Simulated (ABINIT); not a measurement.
Planning a run of ABINIT 10.8.3 on Be2C (Fm-3m). The input:

```
acell 3*1.0 Angstrom
rprim 
  -0.000000000000 2.165000000000 2.165000000000
  2.165000000000 -0.000000000000 2.165000000000
  2.165000000000 2.165000000000 -0.000000000000
ntypat 2
znucl 4 6
natom 3
typat 1 1 2
xred 
  0.250000000000 0.250000000000 0.250000000000
  0.750000000000 0.750000000000 0.750000000000
  0.000000000000 0.000000000000 0.000000000000
pp_dirpath "pseudos"
pseudos "Be.upf, C.upf"
ecut 38
ngkpt 4 4 4
nshiftk 1
shiftk 0 0 0
kptopt 1
chksymbreak 0
istwfk *1
occopt 1
irdwfk 1
optdriver 4
nband 21
gwcalctyp 28
ecutsigx 38
symsigma 0
nkptgw 8
kptgw 
  0.0000000000 0.0000000000 0.0000000000
  0.2500000000 0.0000000000 0.0000000000
  0.5000000000 0.0000000000 0.0000000000
  0.2500000000 0.2500000000 0.0000000000
  0.5000000000 0.2500000000 0.0000000000
  -0.2500000000 0.2500000000 0.0000000000
  0.5000000000 0.5000000000 0.0000000000
  -0.2500000000 0.5000000000 0.2500000000
bdgw 
  1 13
  1 13
  1 13
  1 13
  1 13
  1 13
  1 13
  1 13
ecuteps 4
irdscr 1
ppmodel 1
irdqps 1
rhoqpmix 0.3
indata_prefix "in"
outdata_prefix "out"
tmpdata_prefix "tmp"
```

The database entry behind the starting cell differs from later determinations by our own check (0.1 to 0.3 % short, probably kX units), so it need not match the best structure at ambient conditions.

```sh
OMP_NUM_THREADS=1 mpirun -n 4 abinit run.abi > log
```

How long will it take on 4 MPI ranks of Intel Xeon Platinum 8488C (Sapphire Rapids), shared host, and how much memory?

It took 19 s; on shared hardware allow 9.3 s to 37 s. Peak host memory was 0.74 GiB.

[Paths, hosts, dates, memory and timing lines, banners, echoed tables and standing remarks are left out of the program output.]

[Logs are printed without paths, hosts, clocks, repeated set-up lines and the standing remarks that a program may print on its own settings, such as how far it seeks lower states.]

[Runs of the session that timed out or met a known fault of the program may be left out.]

[Hosts, paths, dates, database ids (printed as entryN), source tags and the programs' standing remarks are cut or masked in the printed files.]

[G0W0 gaps are taken among the corrected bands and points alone; a level outside them can change the order at an edge.]

[Where the unnamed code stands beside ABINIT at settings called matched, ABINIT's density can come from a denser mesh and the files from another edition; pairs whose starting gaps differed by over 0.03 eV were left out, so agreement reads better than it is.]
